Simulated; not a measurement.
# Bands by layer and vacuum level of the (001) face of hcp Mg (5-atom slab), part 2 of 2

Aim: the bands that angle-resolved photoemission would see on the (001) face of hcp Mg (5-atom slab), and the vacuum level.

What experiments report for this system:
- Work function, clean Mg(0001) work function: 3.84 eV (clean Mg surface, quoted literature value; literature value quoted for comparison; surface orientation of the measured sample not stated explicitly). Quoted in “O adsorption and incipient oxidation of the Mg(0001) surface”, 2003, arxiv:cond-mat/0307038.
- Relaxation, expansion of first interlayer distance relative to bulk spacing: 1.7 % (clean Mg(0001), quoted literature value; literature value quoted for comparison; temperature not stated). Quoted in “O adsorption and incipient oxidation of the Mg(0001) surface”, 2003, arxiv:cond-mat/0307038.

DFT, PBEsol, plane-wave PAW, scalar-relativistic; PAW set soft_1.

So far, work function, upper face (eV): step 2 (relaxing the atoms) 3.81.

### Step 3. Bands by layer (continued)

Peaks of A(k,E) at the labelled points: for each region the eleven nearest the zero at most, each over 6 % of that point's highest, and the highest may be left out; weight and spread sum the levels within three half widths or 0.3 eV, so near peaks share levels. Peaks of the spectral function, the first 40 of 60 rows:

```
point  weight on  E (eV)  A (1/eV)  weight near the peak  rms spread of levels (eV)
    K      total   -0.42     6.998                     4                       0.16
    K      total    0.04     5.513                     4                       0.22
    K      total     0.5     3.412                     4                      0.312
    K      total    0.86      2.92                     2                      0.172
    K      total    1.92     3.367                     2                      0.103
    K      total     2.5     3.741                     2                      0.076
    K        top   -0.42      0.56                 0.302                      0.175
    K        top    0.16     1.242                 0.987                      0.208
    K        top    0.52     1.002                 0.959                      0.272
    K        top    0.86     0.831                  0.62                      0.172
    K        top    1.94      0.82                 0.489                      0.103
    K        top    2.56     0.844                 0.418                      0.069
    K     middle   -0.42      2.37                 1.177                      0.086
    K     middle    0.52     0.602                  0.49                      0.192
    K     middle    0.86     0.731                 0.473                      0.169
    K     middle    1.76     0.772                 0.394                       0.09
    K     middle    2.44     0.741                 0.376                      0.072
    Γ      total   -6.68     2.304                     1                          0
    Γ      total   -6.14     2.347                     1                          0
    Γ      total   -5.26     2.242                     1                          0
    Γ      total   -4.06     2.196                     1                          0
    Γ      total    -2.5     2.183                     1                          0
    Γ      total   -1.08     2.175                     1                          0
    Γ      total    0.84      2.17                     1                          0
    Γ      total    2.44     2.205                     1                          0
    Γ        top   -6.68     0.195                 0.072                          0
    Γ        top   -6.14     0.484                 0.213                          0
    Γ        top   -5.26     0.624                 0.283                          0
    Γ        top   -4.06     0.548                  0.25                          0
    Γ        top    -2.5     0.527                 0.241                          0
    Γ        top   -1.08     0.572                 0.263                          0
    Γ        top    0.84     0.628                  0.29                          0
    Γ        top    2.44     0.685                 0.314                          0
    Γ     middle   -6.68     0.766                 0.355                          0
    Γ     middle   -6.16     0.158                  0.04                          0
    Γ     middle   -5.26     0.593                 0.272                          0
    Γ     middle   -4.06     0.293                 0.131                          0
    Γ     middle    -2.5     0.372                 0.171                          0
    Γ     middle   -1.08     0.344                 0.158                          0
    Γ     middle    0.84     0.295                 0.136                          0
```

The DOS has structure finer than the step of the table below, so its rows give means over 0.5 eV, whole bins alone (the curve runs from -8.53 to 2.98 eV). Peaks (eV: height): total -2.42: 2.54, -1.52: 2.69, -0.53: 3.01, 0.07: 3.13, 1.18: 3.28, 1.57: 3.47, 2.48: 3.81; Mg 3s -5.72: 1.08, -5.03: 1.40, -4.03: 1.38, -3.52: 1.80, -2.42: 2.16, -2.02: 1.49, -1.62: 1.94; Mg 3p* -0.53: 2.10, 0.07: 2.16, 1.57: 2.77, 2.48: 3.20.

* holds the states left over by the projection beside any projected weight of its own. DOS against E, zero at the Fermi level; means over each step; values in states/eV/cell:

```
E (eV)   total   Mg 3s   Mg 3p*
  -7.5       0       0        0
  -7.0  0.0178  0.0177   3.8e-5
  -6.5   0.318   0.317   8.3e-4
  -6.0   0.638   0.634  0.00392
  -5.5   0.742   0.735  0.00708
  -5.0    1.21    1.19   0.0210
  -4.5    1.10    1.07   0.0311
  -4.0    1.32    1.26   0.0589
  -3.5    1.59    1.48    0.109
  -3.0    1.46    1.31    0.154
  -2.5    1.98    1.68    0.293
  -2.0    1.63    1.26    0.371
  -1.5    2.38    1.63    0.755
  -1.0    2.01   0.961     1.05
  -0.5    2.50   0.782     1.72
   0.0    2.45   0.802     1.65
   0.5    1.74   0.507     1.23
   1.0    2.92   0.845     2.08
   1.5    2.99   0.572     2.42
   2.0    2.42   0.356     2.06
   2.5    3.24   0.469     2.77
```

This run's widths, added to any smearing of the DOS itself: Gaussian 0.6 eV, Lorentzian 0.1 eV plus 0.08 an eV of depth. Intensity against binding energy, zero at the Fermi level; values in % of the maximum within 13 eV:

```
binding energy (eV)  21.2 eV  100 eV  1486.7 eV  9251.7 eV
               -1.0     2.43    2.49       2.31       2.26
               -0.5     6.77    7.43       5.79       5.49
                0.0     39.7    45.5       31.5       29.1
                0.5     75.1    85.4       60.5       56.0
                1.0     83.0    87.7       75.5       72.8
                1.5     99.7    99.8       98.7       97.4
                2.0     92.1    88.6       95.7       95.8
                2.5     94.8    90.5       99.7       99.9
                3.0     85.4    80.1       91.7       92.5
                3.5     83.6    78.2       90.0       90.8
                4.0     73.6    66.9       81.6       83.2
                4.5     62.6    55.8       70.7       72.6
                5.0     53.4    46.1       61.8       64.1
                5.5     40.6    33.4       48.5       50.9
                6.0     28.6    22.2       35.4       37.6
                6.5     16.0    11.8       20.6       22.2
                7.0     7.15    5.31       9.13       9.81
                7.5     3.42    2.70       4.20       4.46
                8.0     2.11    1.73       2.53       2.66
                8.5     1.50    1.25       1.76       1.84
```

Maxima picked by a test of local sharpness, so broad peaks and shoulders can be missing; peaks within 0.45 eV of a curve's cut are left out. Valence peaks, by row:

```
photon energy (eV)  binding energy (eV)  height (% of the maximum within 13 eV)  main shell  its share (%)
              21.2                 2.45                                   95.02       Mg 3s          94.42
              21.2                 1.55                                     100       Mg 3s          87.38
               100                 2.45                                   90.84       Mg 3s          90.94
               100                 1.45                                     100       Mg 3s          78.52
               100                  0.6                                   86.68       Mg 3s          52.63
              1487                  2.5                                   99.84       Mg 3s          98.72
              1487                  1.6                                     100       Mg 3s             97
              9252                  2.5                                     100       Mg 3s          99.77
              9252                 1.65                                   99.24       Mg 3s          99.48
```

The planar mean, electrostatic potential oscillates, so the rows of the table below give means over windows of 2.71 Å about each position, cut where the curve ends. Its maxima inside the range that stand out by 2 % of the span (Å: eV): 8.3: 1.02, 11.0: 0.927, 13.4: 0.927, 16.1: 1.02. Its minima: 7.1: -13.5, 9.6: -13.5, 12.2: -13.5, 14.8: -13.5, 17.4: -13.5.

From the Fermi level. Planar mean, electrostatic potential against z; means over each step:

```
z (Å)  planar mean, electrostatic potential (eV)
 1.35                                       3.81
 4.06                                       3.64
 6.77                                      -4.30
 9.48                                      -4.45
12.19                                      -4.43
14.90                                      -4.45
17.61                                      -4.32
20.32                                       3.62
23.03                                       3.81
```

Shapes are the site's partial DOS without matrix elements, which overweights lines from ligand s bands. The intensity, Mg L2,3 by emission energy less the core level's binding energy, zero at the Fermi level; read off at these points:

emission energy less the core level's binding energy (eV), intensity, Mg L2,3 (% of the unpolarised maximum) and a bar:
```
    -8.53        1.2 
    -8.22        1.5 
    -8.03        1.7 
    -7.72        2.3 
    -7.42        3.2 #
    -7.22        4.3 #
    -6.92        7.9 ##
    -6.62       15.2 ####
    -6.42       21.1 ######
    -6.12       30.1 #########
    -5.83       39.0 ############
    -5.62       42.6 #############
    -5.33       47.5 ##############
    -5.03       60.2 ##################
    -4.83       59.7 ##################
    -4.53       62.2 ###################
    -4.22       70.1 #####################
    -4.03       73.1 ######################
    -3.73       79.1 ########################
    -3.42       82.3 #########################
    -3.12       78.6 ########################
    -2.92       79.0 ########################
    -2.62       92.3 ############################
    -2.52       99.0 ##############################
    -2.33       88.3 ###########################
    -2.12       76.8 #######################
    -1.82       83.5 #########################
    -1.52       99.0 ##############################
    -1.32       84.8 ##########################
    -1.02       60.8 ##################
    -0.72       47.2 ##############
    -0.53       52.3 ################
    -0.23       43.7 #############
    -0.03       29.3 #########
     0.07       12.2 ###
     0.28        2.0 
     0.57        1.4 
     0.88        1.1 
     1.07        1.0 
     1.38        0.8
```

Sums over each group's atoms; left-over states aren't shared out by site. Site centres, by row:

```
       group  element  shell  occupied states  centre of occupied part (eV)  centre up to the window's top (eV)
     layer 1       Mg     3s            1.449                        -2.913                              -2.025
     layer 2       Mg     3s             1.48                         -3.23                              -2.441
     layer 3       Mg     3s             1.48                        -3.208                              -2.436
other layers       Mg     3s            2.929                        -3.073                              -2.231
```

Shapes are the site's partial DOS without matrix elements, which overweights lines from ligand s bands. Emission peaks, by row:

```
   line  energy (eV)  height (%)
Mg L2,3        -4.95       60.94
Mg L2,3        -3.55       84.47
Mg L2,3         -2.5         100
Mg L2,3        -1.55       99.73
Mg L2,3        -0.45       54.31
```

The spectra weight each projected shell by its atomic cross section (Dirac–Hartree–Slater) and angular factor, for unpolarised light with the analyser at 54.7° from the beam. Broadening, on top of any smearing of the DOS itself: a Gaussian of 0.6 eV and a Lorentzian of 0.1 eV plus 0.08 times the binding energy (full widths), Fermi edge at 77 K. Each atom is damped by exp[−depth/(λ cos θ)], θ = 75° from the normal, λ from the universal curve. Curves are cut 10 eV under the photon energy, above any shell that the free atom's threshold puts out of reach, or at the lower edge of the window: 8.6 eV at 21.2 eV, 8.6 eV at 100 eV, 8.6 eV at 1486.7 eV and 8.6 eV at 9251.7 eV. A star in tables and legends marks shells that hold the states left over by the projection (26.8 % of the filled ones), a stand-in for orbitals that the files don't project on. Dipole terms alone, which is rough above 3 keV; no background, satellites or final-state effects.

Share of each shell in the spectrum's area (%), by photon energy:

```
 shell  21.2 eV  100 eV  1486.7 eV  9251.7 eV
 Mg 3s     89.6    83.1       97.5       99.5
Mg 3p*     10.4    16.9        2.5        0.5
```

Cross sections used, in Mb an electron:

```
 shell  21.2 eV  100 eV  1486.7 eV  9251.7 eV
 Mg 3s     0.12   0.029     1.8e-4     1.4e-6
Mg 3p*    0.039   0.016     1.3e-5     1.7e-8
```

Regions along c: top from 16.1 to 21.4 Å, middle from 10.9 to 13.5 Å.

States with weight above 0.08 nearest the zero at K of the zone, within the window kept, -6.7 to 3.1 eV (levels that the program groups as degenerate share a row):

```
E (eV)  weight, total  weight, top  weight, middle
 -0.44           1.00         0.06            0.22
 -0.44           1.00         0.07            0.35
 -0.40           1.00         0.06            0.54
 -0.06           1.00         0.10            0.07
  0.06           1.00         0.22            0.03
  0.19           1.00         0.34            0.02
  0.52           1.00         0.33            0.19
  0.86           1.00         0.29            0.28
  1.75           1.00         0.23            0.29
  1.96           1.00         0.26            0.10
```

States with weight above 0.08 nearest the zero at Γ of the zone, within the window kept, -6.7 to 3.1 eV (levels that the program groups as degenerate share a row):

```
E (eV)  weight, total  weight, top  weight, middle
 -6.69           1.00         0.07            0.35
 -6.14           1.00         0.21            0.04
 -5.25           1.00         0.28            0.27
 -4.05           1.00         0.25            0.13
 -2.50           1.00         0.24            0.17
 -1.08           1.00         0.26            0.16
  0.84           1.00         0.29            0.14
  2.43           1.00         0.31            0.12
```

States with weight above 0.08 nearest the zero at M of the zone, within the window kept, -6.7 to 3.1 eV (levels that the program groups as degenerate share a row):

```
E (eV)  weight, total  weight, top  weight, middle
 -1.95           1.00         0.07            0.29
 -1.93           1.00         0.07            0.44
 -1.49           1.00         0.15            0.05
 -1.36           1.00         0.28            0.03
 -0.82           1.00         0.30            0.24
 -0.22           1.00         0.26            0.29
  0.61           1.00         0.22            0.14
  0.77           1.00         0.26            0.15
  2.09           1.00         0.23            0.19
  2.32           1.00         0.27            0.13
```

The largest force component on a free atom is 0.010 eV/Å, so the atoms are at rest for these settings too. At the Fermi level the DOS is 2.90 states/eV a cell.

### Step 4. Results

| Property | Result |
| --- | --- |
| work function | 3.81 eV |

What this shows: The Fermi level of the (001) face of hcp Mg (5-atom slab) lies 3.81 eV below the vacuum. No level with weight over 0.3 between −3.0 and 3.0 eV at the labelled points has over 36 % of its weight in the top region and under 6 % in the middle, the test used here for a surface state; levels near these limits can still be surface states of a thicker slab. Against experiment, the work function is 3.81 eV here and 3.84 eV measured (quoted in “O adsorption and incipient oxidation of the Mg(0001) surface”, 2003, arxiv:cond-mat/0307038), alike to 0.05 eV. Small or evenly spaced maxima in the DOS and spectra can be ripples of the k-mesh or the slab's few quantum-well levels. The slab's own atoms span 10.4 Å, so bulk bands appear as a few quantum-well levels, and states of the two faces can mix.

Wall times of the underlying runs (PBEsol, Mg, 5 atoms, k-mesh 12×12×1, cutoff 420 eV), all on 4 threads of Intel Xeon Platinum 8375C at 2.90GHz (Ice Lake), shared host:

| run | wall time |
| --- | --- |
| relaxation of atoms | 4.5 s |
| SCF, states at listed k-points and DOS | 6.1 s |

[Logs are printed without paths, hosts, clocks, repeated set-up lines and the standing remarks that a program may print on its own settings, such as how far it seeks lower states.]

[Hosts, paths, dates, database ids (printed as entryN), source tags and the programs' standing remarks are cut or masked in the printed files.]

[Maps of the electrostatic potential energy from the program leave out the sawtooth potential of an applied field or a dipole correction, so their vacuum need not be flat; work functions include it.]
